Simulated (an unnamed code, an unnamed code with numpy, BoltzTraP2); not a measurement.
# AgBr: band edges, effective masses and transport, part 3 of 3

How do electrons and holes move in AgBr? Find the band edges, their curvature and the transport coefficients against doping.

unnamed code; DFT LDA, scalar-relativistic, plane waves, PAW.

So far, gap on the ground-state mesh (eV): step 2 (a first look on a coarse mesh) 0.376; step 3 (relaxing the structure) 0.382; step 4 (tighter thresholds) 0.382; step 6 (effective masses) 0.382. Also hole density-of-states mass at 300 K (m_e): step 7 (transport from the interpolated bands) 4.19.

The database entry behind the starting cell differs from later determinations by our own check (about 0.6 % short of the room-temperature cell), so it need not match the best structure at ambient conditions.

## 8. BoltzTraP2 (continued)

Resolved: 1.6 or more steps of the interpolation mesh to the thermal or Fermi wavevector, and some 400 points in the thermal shell; interpolated between the rows of .condtens and .halltens to the stated doping; x, y and z agree. Transport, by row:

| T (K) | doping (cm^-3, + holes) | mu - E_VBM (eV) | S x (uV/K) | sigma/tau x (1/(Ω m s)) | kappa_e/tau x (W/(m K s)) | R_H xyz, B along z (cm³/C) | resolved by the mesh |
| --- | --- | --- | --- | --- | --- | --- | --- |
| 250 | -1.00e21 | 1.454 | -22 | 9.30e19 | 5.39e14 | -0.00605 | yes |
| 250 | -3.00e20 | 1.14 | -14.6 | 3.69e19 | 1.86e14 | -0.0187 | no |
| 250 | -1.00e20 | 0.7851 | -28.5 | 1.15e19 | 8.78e13 | -0.0697 | no |
| 250 | -3.00e19 | 0.5735 | -51.6 | 4.11e18 | 2.86e13 | -0.224 | no |
| 250 | -1.00e19 | 0.4711 | -92.8 | 1.49e18 | 8.76e12 | -0.65 | no |
| 250 | -1.00e18 | 0.3786 | -255 | 1.54e17 | 7.10e11 | -6.26 | no |
| 250 | 1.00e18 | 0.109 | 665.6 | 5.45e16 | 2.66e11 | 5.36 | yes |
| 250 | 1.00e19 | 0.059 | 467.8 | 5.45e17 | 2.66e12 | 0.535 | yes |
| 250 | 3.00e19 | 0.0345 | 374.3 | 1.64e18 | 8.01e12 | 0.178 | yes |
| 250 | 1.00e20 | 0.0056 | 274.4 | 5.44e18 | 2.69e13 | 0.0527 | yes |
| 250 | 3.00e20 | -0.0258 | 189.6 | 1.62e19 | 8.22e13 | 0.0171 | no |
| 250 | 1.00e21 | -0.0747 | 112.7 | 5.24e19 | 2.74e14 | 0.00481 | no |
| 500 | -1.00e21 | 1.45 | -34.5 | 9.06e19 | 1.08e15 | -0.00616 | yes |
| 500 | -3.00e20 | 1.125 | -33.5 | 3.36e19 | 4.30e14 | -0.0205 | yes |
| 500 | -1.00e20 | 0.7805 | -44.6 | 1.27e19 | 1.56e14 | -0.063 | no |
| 500 | -3.00e19 | 0.5647 | -89.4 | 4.35e18 | 4.79e13 | -0.208 | no |
| 500 | -1.00e19 | 0.4548 | -153.8 | 1.51e18 | 1.57e13 | -0.627 | no |
| 500 | -1.00e18 | 0.3336 | -249 | 1.99e17 | 9.78e12 | -4.45 | no |
| 500 | 1.00e18 | 0.2593 | 306.6 | 1.02e17 | 1.76e13 | -1.69 | yes |
| 500 | 1.00e19 | 0.169 | 549 | 5.28e17 | 7.79e12 | 0.464 | yes |
| 500 | 3.00e19 | 0.1213 | 464.4 | 1.56e18 | 1.44e13 | 0.162 | yes |
| 500 | 1.00e20 | 0.0676 | 362.8 | 5.20e18 | 4.47e13 | 0.0488 | yes |
| 500 | 3.00e20 | 0.0152 | 271 | 1.55e19 | 1.33e14 | 0.0161 | yes |
| 500 | 1.00e21 | -0.0537 | 175.1 | 5.08e19 | 4.46e14 | 0.00469 | yes |
| 750 | -1.00e21 | 1.443 | -49.5 | 8.99e19 | 1.63e15 | -0.00619 | yes |
| 750 | -3.00e20 | 1.105 | -51.8 | 3.30e19 | 6.72e14 | -0.0207 | yes |
| 750 | -1.00e20 | 0.7727 | -66 | 1.28e19 | 2.25e14 | -0.0624 | yes |
| 750 | -3.00e19 | 0.5505 | -121.6 | 4.31e18 | 7.51e13 | -0.205 | no |
| 750 | -1.00e19 | 0.4368 | -159.3 | 1.69e18 | 6.44e13 | -0.52 | yes |
| 750 | -1.00e18 | 0.3631 | -65.9 | 8.76e17 | 1.08e14 | -0.789 | no |
| 750 | 1.00e18 | 0.3435 | 11.4 | 7.82e17 | 1.22e14 | -0.728 | no |
| 750 | 1.00e19 | 0.2858 | 314.6 | 8.30e17 | 1.24e14 | -0.124 | yes |
| 750 | 3.00e19 | 0.2229 | 452.3 | 1.64e18 | 7.85e13 | 0.102 | yes |
| 750 | 1.00e20 | 0.1448 | 400.7 | 5.05e18 | 7.77e13 | 0.0453 | yes |
| 750 | 3.00e20 | 0.0697 | 312.1 | 1.50e19 | 1.81e14 | 0.0155 | yes |
| 750 | 1.00e21 | -0.023 | 211.9 | 4.92e19 | 5.90e14 | 0.0046 | yes |

## 9. Transport again, with the gap or the interpolation changed

Another number of star functions tests whether the interpolation has settled.

This step: DFT LDA, scalar-relativistic, plane waves, PAW (unnamed code with numpy post-processing).

Numbers from this step:

* hole density-of-states mass at 300 K: 4.21 m_e, all valleys
* electron density-of-states mass at 300 K: 0.187 m_e, all valleys; rough where light

Mean of the diagonal. Seebeck coefficient against n-type doping:

| n-type doping (cm^-3) | 300 K (μV/K) | 600 K (μV/K) | 900 K (μV/K) |
| --- | --- | --- | --- |
| 1.0e17 | -460 | -66.6 | -15.5 |
| 1.0e18 | -276 | -143 | -28.2 |
| 3.0e18 | -189 | -202 | -53.9 |
| 1.0e19 | - | - | -112 |
| 3.0e19 | - | -102 | -128 |
| 1.0e20 | -27 | -52.9 | -79.5 |
| 3.0e20 | -19 | -40.3 | -63.3 |
| 1.0e21 | -18.4 | -40 | - |

Mean of the diagonal. Seebeck coefficient against p-type doping:

| p-type doping (cm^-3) | 300 K (μV/K) | 600 K (μV/K) | 900 K (μV/K) |
| --- | --- | --- | --- |
| 1.0e17 | 814 | -44.7 | -12.5 |
| 1.0e18 | 689 | 69.5 | 1 |
| 3.0e18 | 595 | 306 | 33 |
| 1.0e19 | 491 | 512 | 151 |
| 3.0e19 | 398 | 477 | 353 |
| 1.0e20 | 296 | 382 | 401 |
| 3.0e20 | 210 | 290 | 327 |
| 1.0e21 | 128 | 191 | 228 |

The hot, lightly doped rows show conduction by both carriers. Its onset is set by the gap, which a semilocal level does not get right.

Settings: bands on 20×20×20 points, 683 star functions (2 a point), sums on 90×90×90; no shift of the gap.

For p-type 1e18 cm⁻³ at 900 K the Seebeck coefficient goes from 1 to 1 µV/K.

## 10. Another input tried

In this try the input is made faulty on purpose, to show what that does.

An input tried on the way.

This step: DFT LDA, scalar-relativistic, plane waves, PAW (unnamed code).

Contents of input.yaml:

```yaml
crystal:
  lattice:
    - [0.0, 2.7919036265, 2.7919036265]
    - [2.7919036265, 0.0, 2.7919036265]
    - [2.7919036265, 2.7919036265, 0.0]
  atoms:
    - { symbol: Ag, position: [0.0, 0.0, 0.0] }
    - { symbol: Br, position: [0.5, 0.5, 0.5] }
kpoints:
  mp_grid: { grid: [10, 10, 10] }
hamiltonian:
  xc: lda
scf:
  occupations: { method: fixed }
output:
  forces: true
  stress: true
  eigenvalues: true
phonons:
  method: dfpt
  qmesh: [2, 2, 2]
  carrier_mobility: {}
```

On the command line:

```
dft run input.yaml --threads 2 --pin off --max-ram 5120MiB --backend cpu --events-out ev --progress --plain --runs-dir out
```

Numbers of over 12 decimals in the logs are rounded to 6 here.

Output:

```text
Error: invalid value for `phonons.carrier_mobility`: set with method: dfpt — the carriers' mobility is built on the displaced supercells of the finite-displacement method alone, not yet on the responses; remove carrier_mobility or use method: fd, without the keys that are dfpt's alone (method's entry in the input reference names them)
```

Wall time 0.01 s (2 threads of Arm Neoverse V2, shared host); peak memory 0.3 GiB.

The input was rejected at the start.

The program's message: “Error: invalid value for `phonons.carrier_mobility`: set with method: dfpt — the carriers' mobility is built on the displaced supercells of the finite-displacement method alone, not yet on the respons …”

The fault put into the input: carrier mobility asked with linear response; it is built on displaced supercells, so the method must be fd.

## 11. Another input tried, k-mesh 10×10×10

In this try the input is made faulty on purpose, to show what that does.

Changes to input.yaml since step 10:

```diff
@@ -18,5 +18,2 @@
   eigenvalues: true
-phonons:
-  method: dfpt
-  qmesh: [2, 2, 2]
-  carrier_mobility: {}
+  eigenstates: { kpoints: [[0, 0, 0]], nscf_kmesh: { grid: [4, 4, 4] } }
```

Output:

```text
Error: inconsistent input (output.eigenstates.nscf_kmesh, output.eigenstates.kpoints): are both given — the table is made on a mesh or at listed k-points; remove one
```

Run time: 0.08 s. Hardware: 2 threads; peak memory 0.3 GiB.

The program refused the input before any cycle.

The program's message: “Error: inconsistent input (output.eigenstates.nscf_kmesh, output.eigenstates.kpoints): are both given — the table is made on a mesh or at listed k-points; remove one”

The fault put into the input: a mesh and a list of points at once; the table takes one of them.

## 12. Outcome

```
gap                                                      : 0.382 eV, indirect
valence-band maximum                                     : L
conduction-band minimum                                  : Γ
electron masses (mₑ)                                     : 0.174, 0.174, 0.174
hole valleys                                             : 4
hole masses along [100], from the top branch down (mₑ)   : 3.67, 0.24
hole masses along [111], from the top branch down (mₑ)   : 0.505, 0.319
Seebeck coefficient at 300 K, n-type 1e19 cm⁻³ (x, y, z) : -105, -105, -105 µV/K
Seebeck coefficient at 300 K, p-type 1e19 cm⁻³ (x, y, z) : 492, 492, 492 µV/K
```

**Reading.** AgBr has an indirect gap of 0.38 eV at this level, from L to Γ, with conductivity masses of 0.17 mₑ (from the curvature) for electrons and 0.51 mₑ (thermal average) for holes. The conduction valley is nearly isotropic. The valence top is 2-fold degenerate, so holes have several branches whose masses depend on direction. At 1e20 cm⁻³ and 300 K the power factor over τ is larger for holes, by a factor of 51; equal relaxation times are assumed, which favours heavy bands. At low doping and high temperature, carriers excited across this gap cut the Seebeck coefficient and raise the Lorenz number. Semilocal functionals usually give gaps that are too small, and light masses that are too light along with them. Spin–orbit coupling is left out, which can shift and split bands of the heavier elements.

[Launcher and loader lines and one remark on files are left out of these logs.]

[Logs are printed without paths, hosts, clocks, repeated set-up lines and the standing remarks that a program may print on its own settings, such as how far it seeks lower states.]

[Hosts, paths, dates, database ids (printed as entryN), source tags and the programs' standing remarks are cut or masked in the printed files.]
